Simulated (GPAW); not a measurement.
Planning a run of GPAW 26.7.0 on SnO2 (Pnnm). The input:

```python
import json
import numpy as np
from gpaw.mpi import world
from ase import Atoms
from gpaw import GPAW, PW, FermiDirac

atoms = Atoms(['Sn', 'Sn', 'O', 'O', 'O', 'O'],
    cell=[[4.7880040000, 0.0000000000, 0.0000000000],
      [0.0000000000, 4.8665820000, 0.0000000000],
      [0.0000000000, 0.0000000000, 3.2408980000]],
    scaled_positions=[[0.5000000000, 0.5000000000, 0.5000000000],
      [0.0000000000, 0.0000000000, 0.0000000000],
      [0.2918550000, 0.3210420000, 0.0000000000],
      [0.7918550000, 0.1789580000, 0.5000000000],
      [0.2081450000, 0.8210420000, 0.5000000000],
      [0.7081450000, 0.6789580000, 0.0000000000]],
    pbc=(True, True, True))
calc = GPAW(mode=PW(600),
    xc='LDA',
    kpts={'size': (6, 6, 8), 'gamma': True},
    occupations=FermiDirac(0.001),
    nbands=-9,
    convergence={'density': 1e-6, 'bands': -3},
    maxiter=100,
    txt='gs.txt')
atoms.calc = calc
res = {'energy': atoms.get_potential_energy()}
kpts = calc.get_ibz_k_points()
res['kpts'] = kpts
res['eigenvalues'] = [calc.get_eigenvalues(kpt=k) for k in range(len(kpts))]
res['n_electrons'] = calc.get_number_of_electrons()
calc.write('gs.gpw')

if world.rank == 0:
    with open('result.json', 'w') as f:
        json.dump(res, f, default=lambda x: x.tolist())
```

```sh
mpirun -n 4 gpaw python run.py
```

Estimate wall time and host memory on 4 MPI ranks of Arm Neoverse V1, shared host.

It took 46 s; on shared hardware allow 23 s to 92 s. Peak host memory was 0.87 GiB.

[Paths, hosts, dates, memory and timing lines, banners, echoed tables and standing remarks are left out of the program output.]

[Logs are printed without paths, hosts, clocks, repeated set-up lines and the standing remarks that a program may print on its own settings, such as how far it seeks lower states.]

[Runs of the session that timed out or met a known fault of the program may be left out.]

[Hosts, paths, dates, database ids (printed as entryN), source tags and the programs' standing remarks are cut or masked in the printed files.]
